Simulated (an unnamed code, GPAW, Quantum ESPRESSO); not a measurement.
# Monolayer MgCl2: surface electronic structure, part 2 of 9

Aim: the bands that angle-resolved photoemission would see on monolayer MgCl2, and the vacuum level.

unnamed code, Quantum ESPRESSO 7.5 and GPAW 26.7.0; DFT, LDA, plane-wave PAW, default files, scalar-relativistic (the session's first sound run).

So far, gap on the k-mesh (eV): step 2 (the crystal that the slab is cut from) 3.92.

**4. Layer-resolved bands, DOS and potential**

The main run: bands along the zone's path, the projected DOS and the planar potential.

input.yaml

```yaml
crystal:
  lattice:
    - [6.0586246431, 0.0, 0.0]
    - [0.0, 3.4546544156, 0.0]
    - [0.0, 0.0, 18.5540653303]
  atoms:
    - { symbol: Cl, position: [0.25, 0.0, 0.5950459613] }
    - { symbol: Cl, position: [0.75, 0.5, 0.5605394088] }
    - { symbol: Mg, position: [0.5, 0.0, 0.5] }
    - { symbol: Mg, position: [0.0, 0.0, 0.5] }
    - { symbol: Cl, position: [0.25, 0.5, 0.4394605912] }
    - { symbol: Cl, position: [0.75, 0.0, 0.4049540387] }
kpoints:
  mp_grid: { grid: [4, 8, 1] }
scf:
  occupations: { method: fermi_dirac, width: 0.02 }
  n_extra_bands: 10
hamiltonian:
  xc: lda
  pseudopotentials: { kind: paw }
output:
  forces: true
  write_potential: true
  volumetric_format: []
  efg: { contact_densities: true }
  dos:
    projected: true
    de: 0.05
    e_range: [-30, 12]
    method: { smearing: { sigma: 0.12, scheme: gaussian } }
  eigenstates:
    kpoints:
      - [0.5, 0.0, 0.0]
      - [0.4375, 0.0, 0.0]
      - [0.375, 0.0, 0.0]
      - [0.3125, 0.0, 0.0]
      - [0.25, 0.0, 0.0]
      - [0.1875, 0.0, 0.0]
      # [... 40 more points ...]
      - [0.5, 0.0625, 0.0]
      - [0.5, 0.03125, 0.0]
    e_range: [-8.0, 6.0]
    unfold:
      supercell_matrix: [[1, 0, 0], [0, 1, 0], [0, 0, 1]]
      layers:
        axis: 3
        edges: [0.189368, 0.436809, 0.467662, 0.532338, 0.56319, 0.810632]
```

Launch:

```
dft run input.yaml --threads 4 --pin off --max-ram 12288MiB --backend cpu --events-out ev --progress --plain --runs-dir out
```

Numbers of over 12 decimals in the logs are rounded to 6 here.

Log:

```text
[...]
Crystal: 6 atoms, lattice volume = 388.345 Å³
Basis set: ecut = 420 eV, 7597 PW (Γ)
Bands: 34, of which v1, the nominal top of the filled ones, is band 24 counted from 1 (23 counted from 0)
Symmetry: 8 space group operations
[...]
k-points: 15 of 32
[...]
SCF iter   1: F=—  HF=-7989.785074 eV  |F-HF|=—  |Δ(HF+E_count)|=         —  Δρ=4.09e-3  dr2=5.24e-2  ethr=1.77e-3  ⟨swp⟩=13.3  Hψ=3332  notcnv=0  defer=1
[...]
SCF iter   7: F=-7989.761589 eV  HF=-7989.761589 eV  |F-HF|=6.84e-9  |Δ(HF+E_count)|=   1.14e-7  Δρ=2.25e-6  dr2=1.98e-8  ethr=2.08e-10  ⟨swp⟩=31.1  Hψ=4511  notcnv=0
SCF 1 converged in 7 iterations: F = -7989.761589 eV  dr2 = 1.98e-8
[...]
NSCF: frozen V_eff on 48 k-points
[...]
SCF converged after 7 iterations
Free energy (F): -7989.761589 eV
[...]
Internal energy: -7989.761589 eV  (E = F + TS)
E sigma→0 (E₀):  -7989.761589 eV
Fermi energy:    -1.708078 eV
[...]
--- Forces (eV/Å), atoms counted from 1 ---
  atom   1  Cl     0.00000000     0.00000000     0.07750737
  atom   2  Cl     0.00000000     0.00000000     0.04734031
  atom   3  Mg    -0.00000000     0.00000000     0.00000000
  atom   4  Mg    -0.00000000     0.00000000     0.00000000
  atom   5  Cl     0.00000000     0.00000000    -0.04734031
  atom   6  Cl     0.00000000     0.00000000    -0.07750737
  max |Σ_I F_I| component: 1.39e-17 eV/Å
[...]
atom   1  Cl V_zz =    -8.457580   η = 0.0319   by run symmetry: allowed
            electrostatic potential = -1766.988954 V   contact ρ = 23904.937019 e/Å³
  atom   2  Cl V_zz =    -6.119866   η = 0.2644   by run symmetry: allowed
            electrostatic potential = -1765.786989 V   contact ρ = 23905.024572 e/Å³
  atom   3  Mg V_zz =    -2.861042   η = 0.0186   by run symmetry: allowed
            electrostatic potential = -1090.246864 V   contact ρ = 7713.950981 e/Å³
  atom   4  Mg V_zz =    -2.861042   η = 0.0186   by run symmetry: allowed
            electrostatic potential = -1090.246864 V   contact ρ = 7713.950981 e/Å³
  atom   5  Cl V_zz =    -6.119866   η = 0.2644   by run symmetry: allowed
            electrostatic potential = -1765.786989 V   contact ρ = 23905.024572 e/Å³
  atom   6  Cl V_zz =    -8.457580   η = 0.0319   by run symmetry: allowed
            electrostatic potential = -1766.988954 V   contact ρ = 23904.937019 e/Å³
--- Band table (eV; the first three rows and the last of 15) ---
  k-point 0: bands = [... 20 lower, -5.2311, -5.2055, -4.1982, -4.0049, 0.5862, 1.5882, 2.1298, 2.3275, ... 6 higher]
  k-point 1: bands = [... 20 lower, -5.2864, -5.2703, -4.4637, -4.3709, 1.0750, 2.1859, 2.2560, 2.8356, ... 6 higher]
  k-point 2: bands = [... 20 lower, -5.4146, -5.4058, -5.0369, -4.8851, 1.9967, 2.1917, 3.3570, 3.3637, ... 6 higher]
  k-point 14: bands = [... 20 lower, -5.4648, -5.4648, -5.3352, -5.3352, 1.5788, 1.5788, 2.3345, 2.3345, ... 6 higher]
```

Elapsed: 7.7 s, on 4 threads of Intel Xeon 6975P-C (Granite Rapids), shared host; peak memory 0.86 GiB; 29 s of CPU time.

Numbers from this step:

```
free energy                                    : -7989.7616 eV
share of occupied states in no projected shell : 0.0115 of the occupied states in the window
ionisation potential, upper face               : 7.516 eV
ionisation potential, lower face               : 7.516 eV
```

A(k,E), total over k along the path and E. Zero: valence-band maximum.

Ten even steps from '_' (0.0 eV⁻¹) to '@' (7.1 eV⁻¹), each cell a mean:
```
--========--====****==------==--::--::----==..____==++--::--
======::....::::::____::----::::==--::::..::--====..__::--==
..__..::----====..::==::::......__..==--::----==--------::..
------....::..__::..__________....::::------____________..::
____..::........____________________________________________
__________..________________________________________________
____________________________________________________________
____________________________________________________________
____________________________________________________________
____________________________________________________________
____________________________________________________________
____________________________________________________________
::::::::::::..____________________________________________..
::::::....::--==--..______________________________::------::
....::::==++++====++==--::::::::......::::========::........
--++**++========++##%%@@%%%%%%@@%%%%@@@@@@@@##@@%%@@##**==--
%%##++======--::________::--====++**##****++--..______..**@@
----::......::--==--====++++==--::::________..--====**%%++--
..::::----------==++--::..::------::....____..::::==--____..
==--::..::::::::::::--==--..____..::::--==--::--====----====
____::::....::::::::::::::::::::::::......--====____________
__________________________..::::::::::----..________________
```
Columns: k along the path (Å⁻¹) from 0 to 2.86 (not evenly spaced); rows upwards: E (eV) from -5.40 to 7.50.

A(k,E), top over k along the path and E. Zero: valence-band maximum.

Values in eV⁻¹, 12 rows by 16 columns, each cell a mean:
```
0.87 0.84 0.59 0.67 0.78 0.60 0.59 0.60 0.57 0.54 0.49 0.44 0.40 0.54 0.55 0.70
0.30 0.36 0.51 0.49 0.34 0.34 0.20 0.16 0.17 0.37 0.57 0.64 0.39 0.31 0.29 0.30
0.04 0.20 0.19 0.19 0.13 0.01 0.01 0.01 0.01 0.05 0.05 0.02 0.01 0.01 0.01 0.02
0.01 0.01 0.01 0.01 0.01 0.00 0.00 0.00 0.00 0.00 0.01 0.01 0.00 0.00 0.01 0.01
0.01 0.01 0.01 0.01 0.01 0.00 0.00 0.00 0.00 0.00 0.00 0.00 0.00 0.00 0.01 0.01
0.01 0.01 0.01 0.01 0.01 0.01 0.01 0.00 0.01 0.01 0.01 0.01 0.01 0.01 0.01 0.01
0.11 0.20 0.35 0.13 0.03 0.01 0.01 0.01 0.01 0.01 0.01 0.01 0.01 0.02 0.03 0.08
0.71 0.57 0.56 0.82 0.80 0.57 0.25 0.09 0.07 0.07 0.08 0.14 0.54 0.78 0.69 0.73
1.24 1.39 1.34 1.28 1.13 1.37 1.70 1.77 1.81 2.00 2.15 1.91 1.46 1.26 1.13 1.24
0.90 0.64 0.45 0.55 0.70 0.70 0.76 0.91 0.86 0.46 0.29 0.41 0.50 0.58 0.88 0.91
0.42 0.31 0.51 0.54 0.44 0.51 0.36 0.25 0.26 0.46 0.47 0.42 0.54 0.68 0.40 0.47
0.03 0.17 0.19 0.20 0.19 0.10 0.17 0.28 0.34 0.37 0.35 0.38 0.26 0.03 0.02 0.02
```
Columns: k along the path (Å⁻¹) from 0 to 2.86 (not evenly spaced); rows upwards: E (eV) from -5.40 to 7.50.

A(k,E), middle over k along the path and E. Zero: valence-band maximum.

Ten even steps from '_' (0.00 eV⁻¹) to '@' (1.19 eV⁻¹), each cell a mean:
```
--::..........::**%%########%%%%++##++######::__..##@@++::--
%%%%%%==::::--==::____==**##++**@@**==----++##@@%%--..++##%%
::..::==####%%##==++%%++====::::__::##**++++**##%%##%%%%++::
******------..__--::________..::----==++**++..__________--++
____..--::..::::____________________________________________
________....________________________________________________
____________________________________________________________
____________________________________________________________
____________________________________________________________
____________________________________________________________
____________________________________________________________
____________________________________________________________
____________________________________________________________
____________________________________________________________
........::::::::....::::..........__..............____......
----==--------::--------------==--------====--==--==--------
++++========--::________....::::--++######**==..________==++
----::....::--==++==++==****++++--::________..==++++**%%++--
..--====----::::==**++==::--++++==--::..__....::--==--__....
##++------============++==..____..::--======--==****++**####
__..::::::..::::::::::::----::::::::::....--++++..__________
__________________________::::--------====::________________
```
Columns: k along the path (Å⁻¹) from 0 to 2.86 (not evenly spaced); rows upwards: E (eV) from -5.40 to 7.50.

Peaks of A(k,E) at the labelled points: for each region the eleven nearest the zero at most, each over 6 % of that point's highest, and the highest may be left out; weight and spread sum the levels within three half widths or 0.3 eV, so near peaks share levels. Peaks of the spectral function, the first 40 of 116 rows:

```csv
point,weight on,E (eV),A (1/eV),weight near the peak,rms spread of levels (eV)
X,total,-4.04,12.7,2,0
X,total,-3,12.79,2,0
X,total,-2.18,22.21,4,0.019
X,total,-1.36,12.63,2,0
X,total,-0.14,12.46,2,0
X,total,5.7,12.37,2,0
X,total,6.8,12.81,2,0
X,total,7.54,12.82,2,0
X,top,-4.04,2.908,0.458,0
X,top,-3,3.341,0.522,0
X,top,-2.18,6.507,1.149,0.018
X,top,-1.36,4.169,0.661,0
X,top,-0.14,5.432,0.873,0
X,top,5.7,2.279,0.368,0
X,top,6.8,2.684,0.417,0
X,top,7.54,4.385,0.683,0
X,middle,-4.04,3.422,0.54,0
X,middle,-3,2.625,0.412,0
X,middle,-2.16,2.429,0.41,0.016
X,middle,-1.36,1.683,0.267,0
X,middle,5.7,4.199,0.679,0
X,middle,6.8,4.613,0.724,0
X,middle,7.54,1.618,0.253,0
Γ,total,-3.94,6.39,1,0
Γ,total,-3.44,6.584,1,0
Γ,total,-3.1,6.552,1,0
Γ,total,-2.3,6.565,2,0.132
Γ,total,-2.04,6.697,2,0.132
Γ,total,-1.5,7.479,3,0.111
Γ,total,-1.36,8.471,4,0.119
Γ,total,-1.22,12.67,4,0.119
Γ,total,-0.18,6.624,2,0.097
Γ,total,0,6.805,2,0.097
Γ,total,4.6,6.325,1,0
Γ,top,-3.94,1.746,0.273,0
Γ,top,-3.44,1.968,0.3,0
Γ,top,-3.1,1.79,0.273,0
Γ,top,-2.3,1.337,0.4,0.132
Γ,top,-2.04,1.35,0.4,0.132
Γ,top,-1.5,2.416,0.977,0.112
```

The DOS has structure finer than the step of the table below, so its rows give means over 1 eV, whole bins alone (the curve runs from -16.8 to 8.32 eV). Peaks (eV: height): total -14.4: 6.87, -13.3: 13.0, -1.4: 13.1, 7.9: 6.40; Cl 3p -3.5: 4.65, -2.7: 5.88, -1.4: 12.9, -0.4: 3.87; Mg 3s -14.7: 0.523, -4.1: 0.639, 5.1: 0.586, 6.1: 2.50; Mg 3p* 6.3: 3.12, 6.9: 5.55, 7.4: 6.10, 7.9: 6.17; Cl 3s -14.4: 6.62, -13.3: 12.5.

* holds the states left over by the projection beside any projected weight of its own. The DOS by E, zero at the valence-band maximum; means over each step; values in states/eV/cell:

| E (eV) | total | Cl 3p | Mg 3s | Mg 3p* | Cl 3s |
| --- | --- | --- | --- | --- | --- |
| -16 | 0 | 0 | 0 | 0 | 0 |
| -15 | 1.89 | 0.0147 | 0.237 | 1.2e-4 | 1.63 |
| -14 | 2.29 | 0.0161 | 0.0521 | 1.5e-4 | 2.21 |
| -13 | 3.82 | 0.0305 | 0.111 | 3.4e-4 | 3.67 |
| -12 | 0 | 0 | 0 | 0 | 0 |
| -11 | 0 | 0 | 0 | 0 | 0 |
| -10 | 0 | 0 | 0 | 0 | 0 |
| -9 | 0 | 0 | 0 | 0 | 0 |
| -8 | 0 | 0 | 0 | 0 | 0 |
| -7 | 0 | 0 | 0 | 0 | 0 |
| -6 | 0 | 0 | 0 | 0 | 0 |
| -5 | 1.50 | 1.22 | 0.220 | 0.0207 | 0.0346 |
| -4 | 4.17 | 3.64 | 0.331 | 0.0764 | 0.124 |
| -3 | 4.89 | 4.74 | 0.0230 | 0.104 | 0.0287 |
| -2 | 6.72 | 6.53 | 0.0704 | 0.105 | 0.0195 |
| -1 | 5.43 | 5.35 | 0.0123 | 0.0528 | 0.00869 |
| 0 | 1.29 | 1.27 | 0.00155 | 0.0125 | 0.00164 |
| 1 | 0 | 0 | 0 | 0 | 0 |
| 2 | 0 | 0 | 0 | 0 | 0 |
| 3 | 0 | 0 | 0 | 0 | 0 |
| 4 | 0.0125 | 0.00164 | 0.00745 | 0.00112 | 0.00233 |
| 5 | 0.529 | 0.0811 | 0.301 | 0.0826 | 0.0645 |
| 6 | 3.87 | 0.507 | 1.71 | 1.53 | 0.125 |
| 7 | 4.89 | 0.171 | 0.251 | 4.45 | 0.0215 |

This run's widths, added to any smearing of the DOS itself: Gaussian 0.45 eV, Lorentzian 0.05 eV plus 0.08 an eV of depth. The intensity by binding energy, zero at the valence-band maximum; values in % of the maximum within 13 eV:

| binding energy (eV) | 21.2 eV | 40.8 eV | 1486.7 eV | 5950 eV | 8047.8 eV |
| --- | --- | --- | --- | --- | --- |
| -1.0 | 0.922 | 1.16 | 1.24 | 0.582 | 0.518 |
| -0.5 | 1.82 | 1.97 | 2.16 | 0.825 | 0.699 |
| 0.0 | 13.5 | 12.0 | 13.7 | 3.58 | 2.66 |
| 0.5 | 26.7 | 23.4 | 26.8 | 6.82 | 4.98 |
| 1.0 | 50.2 | 43.4 | 50.2 | 12.5 | 9.09 |
| 1.5 | 99.4 | 86.6 | 99.4 | 24.7 | 17.9 |
| 2.0 | 62.5 | 55.8 | 63.3 | 16.4 | 12.0 |
| 2.5 | 46.8 | 40.9 | 47.6 | 12.4 | 9.14 |
| 3.0 | 48.1 | 43.4 | 49.9 | 13.8 | 10.5 |
| 3.5 | 40.2 | 39.2 | 43.6 | 13.5 | 10.7 |
| 4.0 | 35.3 | 42.8 | 43.2 | 17.0 | 14.5 |
| 4.5 | 24.8 | 32.2 | 30.8 | 12.3 | 10.5 |
| 5.0 | 12.9 | 17.5 | 16.5 | 6.86 | 5.91 |
| 5.5 | 3.92 | 5.92 | 5.63 | 2.79 | 2.51 |
| 6.0 | 1.69 | 3.17 | 3.04 | 1.89 | 1.77 |
| 6.5 | 1.02 | 2.51 | 2.40 | 1.77 | 1.70 |
| 7.0 | 0.708 | 2.34 | 2.22 | 1.84 | 1.79 |
| 7.5 | 0.526 | 2.39 | 2.24 | 2.03 | 1.99 |
| 8.0 | 0.409 | 2.58 | 2.40 | 2.32 | 2.29 |
| 8.5 | 0.329 | 2.92 | 2.70 | 2.72 | 2.70 |
| 9.0 | 0.271 | 3.44 | 3.16 | 3.28 | 3.26 |
| 9.5 | 0.227 | 4.18 | 3.83 | 4.06 | 4.05 |
| 10.0 | 0.194 | 5.29 | 4.83 | 5.20 | 5.19 |
| 10.5 | 0.167 | 7.01 | 6.38 | 6.95 | 6.94 |
| 11.0 | 0.146 | 9.84 | 8.93 | 9.81 | 9.80 |
| 11.5 | - | 15.0 | 13.6 | 15.0 | 15.0 |
| 12.0 | - | 25.8 | 23.3 | 25.8 | 25.8 |
| 12.5 | - | 52.3 | 47.1 | 52.3 | 52.3 |
| 13.0 | - | 105 | 94.4 | 105 | 105 |
| 13.5 | - | 123 | 111 | 124 | 124 |
| 14.0 | - | 108 | 99.3 | 110 | 110 |
| 14.5 | - | 105 | 96.9 | 108 | 108 |
| 15.0 | - | 71.1 | 65.4 | 72.6 | 72.6 |
| 15.5 | - | 36.8 | 33.7 | 37.4 | 37.4 |
| 16.0 | - | 19.9 | 18.2 | 20.2 | 20.2 |
| 16.5 | - | 12.2 | 11.2 | 12.4 | 12.4 |

Maxima picked by a test of local sharpness, so broad peaks and shoulders can be missing; peaks within 0.45 eV of a curve's cut are left out. Valence peaks, by row:

| photon energy (eV) | binding energy (eV) | height (% of the maximum within 13 eV) | main shell | its share (%) |
| --- | --- | --- | --- | --- |
| 21.2 | 2.803 | 49.72 | Cl 3p | 99.95 |
| 21.2 | 1.503 | 100 | Cl 3p | 99.96 |
| 40.8 | 14.25 | 108.8 | Cl 3s | 97.53 |
| 40.8 | 13.35 | 125.8 | Cl 3s | 98.34 |
| 40.8 | 3.953 | 43 | Cl 3p | 67.94 |
| 40.8 | 2.853 | 44.18 | Cl 3p | 91.39 |
| 40.8 | 1.503 | 87.12 | Cl 3p | 95.39 |
| 1487 | 14.25 | 100.4 | Cl 3s | 98.99 |
| 1487 | 13.35 | 113.5 | Cl 3s | 99.24 |
| 1487 | 3.853 | 44.24 | Cl 3p | 83.21 |
| 1487 | 2.853 | 51.06 | Cl 3p | 95.67 |
| 1487 | 1.503 | 100 | Cl 3p | 98.07 |
| 5950 | 14.25 | 111.7 | Cl 3s | 99.37 |
| 5950 | 13.35 | 126.1 | Cl 3s | 99.57 |
| 5950 | 4.003 | 17.06 | Cl 3p | 47.37 |
| 5950 | 2.953 | 13.84 | Cl 3p | 81 |
| 5950 | 1.553 | 24.88 | Cl 3p | 91.53 |
| 8048 | 14.25 | 111.7 | Cl 3s | 99.42 |
| 8048 | 13.35 | 126.1 | Cl 3s | 99.61 |
| 8048 | 4.003 | 14.54 | Cl 3s | 49.71 |
| 8048 | 1.553 | 18.01 | Cl 3p | 88.43 |

From the valence-band maximum. Table of planar mean, electrostatic potential by z:

```
z (Å)  planar mean, electrostatic potential (eV)
    0                                       7.52
    1                                       7.52
    2                                       7.52
    3                                       7.52
    4                                       7.52
    5                                       7.51
    6                                       7.38
    7                                       3.47
    8                                      -3.55
    9                                      -6.53
   10                                      -3.08
   11                                      -1.71
   12                                       6.57
   13                                       7.49
   14                                       7.52
   15                                       7.52
   16                                       7.52
   17                                       7.52
   18                                       7.52
```

(Part 2 of 9 ends here.)

[Logs are printed without paths, hosts, clocks, repeated set-up lines and the standing remarks that a program may print on its own settings, such as how far it seeks lower states.]

[Hosts, paths, dates, database ids (printed as entryN), source tags and the programs' standing remarks are cut or masked in the printed files.]

[Maps of the electrostatic potential energy from the unnamed code leave out the sawtooth potential of an applied field or a dipole correction, so their vacuum need not be flat; work functions include it.]
